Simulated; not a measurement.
# GeRh (Pnma): phonon-mediated transition temperature, part 2 of 2

What Tc do the phonons of GeRh (Pnma) give, and how does it depend on μ*? The cell shown first is a relaxed one, from steps not shown here.

DFT PBEsol, scalar-relativistic, plane waves, PAW; PAW set soft_1.

So far, log mean phonon energy ħω_log (meV): step 2 (resistivity: q 2×3×2, k 6×9×4, scattering 8×12×8) 9.43.

## 3. Coupling and resistivity: q 2×4×2, k 6×12×6, scattering 12×16×8

The next rung changes the q mesh, which sets the reach of the force constants and couplings; the k mesh of the density and its response; the scattering mesh, which samples the Fermi surface.

Input file input.yaml:

```yaml
crystal:
  lattice:
    - [5.6305781453, 0.0, 0.0]
    - [0.0, 3.326587869, 0.0]
    - [0.0, 0.0, 6.3624895527]
  atoms:
    - { symbol: Ge, position: [0.808029593, 0.75, 0.5675446803] }
    - { symbol: Ge, position: [0.191970407, 0.25, 0.4324553197] }
    - { symbol: Ge, position: [0.691970407, 0.25, 0.0675446803] }
    - { symbol: Ge, position: [0.308029593, 0.75, 0.9324553197] }
    - { symbol: Rh, position: [0.9939187089, 0.75, 0.2021635208] }
    - { symbol: Rh, position: [0.0060812911, 0.25, 0.7978364792] }
    - { symbol: Rh, position: [0.5060812911, 0.25, 0.7021635208] }
    - { symbol: Rh, position: [0.4939187089, 0.75, 0.2978364792] }
kpoints:
  mp_grid: { grid: [6, 12, 6] }
hamiltonian:
  xc: pbesol
  pseudopotentials: { kind: paw, paw: { folder: soft_1 }, xc_functional: pbe }
scf:
  occupations: { method: methfessel_paxton, width: 0.2 }
output:
  eigenvalues: true
phonons:
  method: dfpt
  qmesh: [2, 4, 2]
  temperatures: { t_max: 1000, t_step: 50 }
  qpath:
    path:
      - [[0.0, 0.0, 0.0], [0.5, 0.0, 0.0], [0.5, 0.5, 0.0], [0.0, 0.5, 0.0], [0.0, 0.0, 0.0], [0.0, 0.0, 0.5], [0.5, 0.0, 0.5], [0.5, 0.5, 0.5], [0.0, 0.5, 0.5], [0.0, 0.0, 0.5]]
      - [[0.5, 0.0, 0.0], [0.5, 0.0, 0.5]]
    npoints: 6
  electrical_resistivity:
    mesh: [12, 16, 8]
    temperatures: [20.0, 50.0, 80.0, 100.0, 150.0, 200.0, 273.0, 300.0, 400.0, 500.0, 600.0, 800.0]
  superconductivity: { mesh: [12, 16, 8] }
```

Command:

```console
$ dft run input.yaml --threads 16 --pin off --max-ram 92160MiB --backend cuda --events-out ev --progress --plain --runs-dir out --max-vram 78GiB
```

Numbers of over 12 decimals in the logs are rounded to 6 here.

Log:

```text
[...]
Crystal: 8 atoms, lattice volume = 119.173 Å³
Basis set: ecut = 420 eV, 2333 PW (Γ), exchange–correlation on 80×48×96 points (8 copies of the dense FFT grid, shifted against one another)
Bands: 75, of which v1, the nominal top of the filled ones, is band 62 counted from 1 (61 counted from 0)
Symmetry: 8 space group operations
k-points: 112 of 432
[...]
SCF iter   1: F=—  HF=-42377.673201 eV  |F-HF|=—  |Δ(HF+E_count)|=         —  Δρ=1.17e-1  dr2=1.97e1  ethr=3.10e-3  ⟨swp⟩=4.9  Hψ=26462  notcnv=0
[...]
SCF iter   2: F=—  HF=-42374.657736 eV  |F-HF|=—  |Δ(HF+E_count)|=    3.02e0  S|Δr|=    0.00e0  Δρ=5.48e-2  dr2=4.40e0  ethr=3.10e-3  ⟨swp⟩=2.0  Hψ=12886  notcnv=0  defer=336
[...]
SCF iter  12: F=-42373.866427 eV  HF=-42373.866427 eV  |F-HF|=0.00e0  |Δ(HF+E_count)|=  1.46e-11  S|Δr|=    0.00e0  Δρ=6.71e-8  dr2=5.09e-12  ethr=1.00e-12  ⟨swp⟩=10.5  Hψ=39059  notcnv=0
SCF 1 converged in 12 iterations: F = -42373.866427 eV  dr2 = 5.09e-12
[...]
SCF iter   2: F=—  HF=-42373.866427 eV  |F-HF|=—  |Δ(HF+E_count)|=   5.13e-4  S|Δr|=    0.00e0  Δρ=2.24e-7  dr2=4.10e-11  ethr=1.00e-12  ⟨swp⟩=3.9  Hψ=22599  notcnv=0
[...]
SCF 2 converged in 4 iterations: F = -42373.866427 eV  dr2 = 6.04e-12
[...]
SCF 3 converged in 12 iterations: F = -42373.866427 eV  dr2 = 5.12e-12
[...]
SCF converged after 12 iterations
[...]
vibrations of 16 cells: unjudged by the run; compare a larger repeat
[...]
--- Superconductivity: potentials and phonons of a 2×4×2 supercell ---
           mesh         λ    ħω_log (meV)  μ* declared at (meV)
        12×16×8    0.7299           9.170               14.237
          6×8×4    0.6428           9.385               14.443
  λ by the species' shares of the modes' patterns: Ge 0.2779, Rh 0.4521
[...]
0.08      4.728         4.971         4.435         4.460         4.969         5.108          5.092
      0.10      4.087         4.276         3.711         3.731         4.263         4.393          4.376
      0.12      3.480         3.625         3.062         3.076         3.627         3.746          3.729
      0.13      3.190         3.317         2.765         2.777         3.335         3.448          3.431
      0.14      2.911         3.022         2.487         2.496         3.059         3.167          3.150
      0.16      2.384         2.468         1.985         1.989         2.556         2.653          2.637
      0.20      1.478         1.522         1.188         1.187         1.735         1.811          1.798
[...]
vibrations of 16 cells: unjudged by the run; compare a larger repeat
[...]
```

Run time: 3.7 min. Hardware: 1 × NVIDIA GB200 with 16 threads of Arm Neoverse V2, shared host; peak memory 8.3 GiB; 28 min of CPU time.

Numbers from this step:

- zero point energy: 0.2582 eV/cell
- highest frequency, solved or plainly interpolated: 266.5 cm⁻¹
- Debye temperature (second moment): 342 K
- resistivity at 300 K: 75.08 μΩ cm, mean of the axes
- coupling constant λ: 0.7299
- density of states at the Fermi level: 1.968 states/eV a spin and cell
- log mean phonon energy ħω_log: 9.17 meV
- transport coupling constant λ_tr: 0.7215, 0.7496, 0.8128 (xx, yy, zz)
- Drude plasma energy: 2.534, 5.781, 3.323 eV (xx, yy, zz)
- resistivity times mean free path: 30.04, 7.232, 19.82 × 10⁻¹⁶ Ω m² (xx, yy, zz)
- second-moment phonon energy ħω₂: 14.24 meV

Transition temperatures:

```tsv
μ*	McMillan Tc (K)	Allen–Dynes Tc (K)	isotropic Fermi-surface Tc (K)	isotropic full bandwidth Tc (K)	anisotropic Fermi-surface Tc (K)	anisotropic full bandwidth Tc (K)	anisotropic narrow window Tc (K)
0.08	4.73	4.97	4.43	4.46	4.97	5.11	5.09
0.1	4.09	4.28	3.71	3.73	4.26	4.39	4.38
0.12	3.48	3.63	3.06	3.08	3.63	3.75	3.73
0.13	3.19	3.32	2.77	2.78	3.33	3.45	3.43
0.14	2.91	3.02	2.49	2.5	3.06	3.17	3.15
0.16	2.38	2.47	1.98	1.99	2.56	2.65	2.64
0.2	1.48	1.52	1.19	1.19	1.73	1.81	1.8
```

The Eliashberg function α²F has structure finer than the step of the table below, so its rows give means over 1 meV, whole bins alone (the curve runs from 0.129 to 32.9 meV). Peaks (meV: height): α²F 8.9: 0.42, 17.9: 0.159, 22.8: 0.192, 25.2: 0.174, 31.1: 0.396; α²F tr 8.9: 0.376, 16.9: 0.172, 22.8: 0.184, 25.2: 0.172, 31.1: 0.380.

The Eliashberg function α²F by phonon energy; means over each step:

```tsv
phonon energy (meV)	α²F	α²F tr
1	2.5e-5	4.0e-6
2	0.00102	6.8e-4
3	0.0606	0.0725
4	0.160	0.187
5	0.156	0.177
6	0.158	0.173
7	0.175	0.181
8	0.211	0.202
9	0.357	0.322
10	0.250	0.246
11	0.151	0.162
12	0.0693	0.0755
13	0.0601	0.0649
14	0.0846	0.0907
15	0.102	0.107
16	0.103	0.109
17	0.138	0.149
18	0.142	0.144
19	0.0782	0.0809
20	0.0794	0.0846
21	0.0998	0.107
22	0.0990	0.0995
23	0.151	0.147
24	0.0900	0.0803
25	0.144	0.141
26	0.121	0.122
27	0.110	0.110
28	0.0860	0.0919
29	0.147	0.150
30	0.171	0.169
31	0.292	0.286
32	0.193	0.183
```

The Eliashberg function α²F has structure finer than the step of the table below, so its rows give means over 1 meV, whole bins alone (the curve runs from 0.129 to 32.9 meV). Peaks (meV: height): α²F 8.9: 0.42, 17.9: 0.159, 22.8: 0.192, 25.2: 0.174, 31.1: 0.396; Ge 8.9: 0.129, 22.8: 0.112, 25.2: 0.102, 31.1: 0.281; Rh 8.9: 0.291, 16.9: 0.111, 22.8: 0.0795, 25.2: 0.0721, 31.4: 0.116.

The Eliashberg function α²F by phonon energy; means over each step:

```tsv
phonon energy (meV)	α²F	Ge	Rh
1	2.5e-5	4.0e-6	2.1e-5
2	0.00102	4.4e-4	5.9e-4
3	0.0606	0.0218	0.0388
4	0.160	0.0566	0.104
5	0.156	0.0541	0.102
6	0.158	0.0544	0.104
7	0.175	0.0592	0.116
8	0.211	0.0697	0.142
9	0.357	0.110	0.247
10	0.250	0.0761	0.173
11	0.151	0.0471	0.104
12	0.0693	0.0221	0.0472
13	0.0601	0.0181	0.0419
14	0.0846	0.0255	0.0591
15	0.102	0.0308	0.0717
16	0.103	0.0299	0.0733
17	0.138	0.0404	0.0980
18	0.142	0.0457	0.0962
19	0.0782	0.0285	0.0497
20	0.0794	0.0385	0.0409
21	0.0998	0.0530	0.0468
22	0.0990	0.0516	0.0474
23	0.151	0.0875	0.0636
24	0.0900	0.0526	0.0374
25	0.144	0.0849	0.0589
26	0.121	0.0774	0.0440
27	0.110	0.0757	0.0344
28	0.0860	0.0586	0.0274
29	0.147	0.0998	0.0475
30	0.171	0.113	0.0582
31	0.292	0.200	0.0923
32	0.193	0.0999	0.0934
```

Anisotropic full-bandwidth solution, weighted at the Fermi level. Gaps:

```tsv
mu*	T (K)	mean gap (meV)	5 % (meV)	95 % (meV)	mean Z
0.1	1.1	0.643	0.403	0.834	1.72
0.1	2.2	0.612	0.382	0.794	1.72
0.1	3.29	0.494	0.306	0.64	1.72
0.1	3.95	0.334	0.206	0.433	1.73
0.13	0.862	0.488	0.282	0.65	1.72
0.13	1.72	0.463	0.265	0.617	1.72
0.13	2.59	0.372	0.211	0.495	1.73
0.13	3.1	0.251	0.142	0.334	1.73
0.16	0.663	0.363	0.188	0.497	1.73
0.16	1.33	0.343	0.177	0.47	1.73
0.16	1.99	0.274	0.14	0.376	1.73
0.16	2.39	0.184	0.0935	0.253	1.73
```

The dTc/da2F by phonon energy:

```tsv
phonon energy (meV)	dTc/da2F (K/meV)
1	-
2	4.61
3	4.40
4	4.03
5	3.68
6	3.36
7	3.08
8	2.84
9	2.63
10	2.44
11	2.28
12	2.13
13	2.00
14	1.89
15	1.78
16	1.68
17	1.59
18	1.52
19	1.44
20	1.37
21	1.31
22	1.25
23	1.20
24	1.15
25	1.11
26	1.06
27	1.02
28	0.981
29	0.946
30	0.912
31	0.879
32	0.850
```

The share of the Fermi-level states by lambda of a state:

```tsv
lambda of a state	share of the Fermi-level states
0.317	0.0223
0.405	0.0349
0.493	0.101
0.581	0.167
0.669	0.156
0.757	0.211
0.845	0.150
0.932	0.0889
1.020	0.0254
1.110	0
1.200	0.0121
1.280	0.0069
1.370	0.0048
1.460	0
1.550	0
1.640	0.0168
1.720	0
1.810	6.0e-4
1.900	0.0011
1.990	0
2.070	0
2.160	3.0e-4
2.250	0
2.340	0.0014
```

## 4. Results

| Item | Value |
| --- | --- |
| meshes | q 2×4×2, k 6×12×6, scattering 12×16×8 |
| coupling constant λ | 0.730 |
| log mean phonon energy ħω_log | 9.17 meV |
| Allen–Dynes Tc at μ* = 0.1 | 4.28 K |
| Allen–Dynes Tc at μ* = 0.13 | 3.32 K |
| anisotropic Eliashberg Tc at μ* = 0.1 | 4.39 K |
| anisotropic Eliashberg Tc at μ* = 0.13 | 3.45 K |

**Reading.** In the last run (PBEsol, q 2×4×2, k 6×12×6, scattering 12×16×8), with λ = 0.73 and ħω_log = 9.17 meV, Tc at μ* = 0.13 is 3.2 K by McMillan's formula, 3.3 K by Allen and Dynes's and 3.5 K by the anisotropic Eliashberg equations. Raising μ* from 0.10 to 0.16 lowers the Allen–Dynes value from 4.3 to 2.5 K. The mean gap at a quarter of Tc gives 2Δ/k_B Tc = 3.28, against 3.53 in weak-coupling theory. The gap spreads from 0.28 to 0.65 meV over nine tenths of the Fermi surface. By the run's own test λ is not converged in the fine mesh: it moves by 12 % between the two finest. The run's transport test calls it not converged in the mesh; ρ(300 K) moves by 9 % in the component that moves most. λ of these runs moves by 12 to 12 % between their two finest meshes, and Tc by more, so small gaps between the runs or to the measured value rank nothing. Over the runs, λ takes the values 0.671 and 0.730, in the order shown. μ* is a typed number, phonons are harmonic, and spin fluctuations are left out; at μ* = 0.13 McMillan's formula turns 1 % in λ into about 2.7 % in Tc.

Computed beside measured:

| quantity | measured | Allen–Dynes, PBEsol, q 2×3×2, fine 8×12×8 | Eliashberg, PBEsol, q 2×3×2, fine 8×12×8 | Allen–Dynes, PBEsol, q 2×4×2, fine 12×16×8 | Eliashberg, PBEsol, q 2×4×2, fine 12×16×8 |
| --- | --- | --- | --- | --- | --- |
| superconducting transition temperature (μ* = 0.13) (kelvin) | 0.96 | 2.66 (+177.1 %) | 2.74 (+185.4 %) | 3.32 (+245.8 %) | 3.45 (+259.4 %) |

Measured values from arxiv:1803.07238 (2018).

**Verdict.** For the superconducting transition temperature, of the levels listed nearest comes Allen–Dynes, PBEsol, q 2×3×2, fine 8×12×8 (+177.1 %, a clear miss) and farthest Eliashberg, PBEsol, q 2×4×2, fine 12×16×8 (+259.4 %, a clear miss). Limits of convergence are named above.

[Logs are printed without paths, hosts, clocks, repeated set-up lines and the standing remarks that a program may print on its own settings, such as how far it seeks lower states.]

[Hosts, paths, dates, database ids (printed as entryN), source tags and the programs' standing remarks are cut or masked in the printed files.]
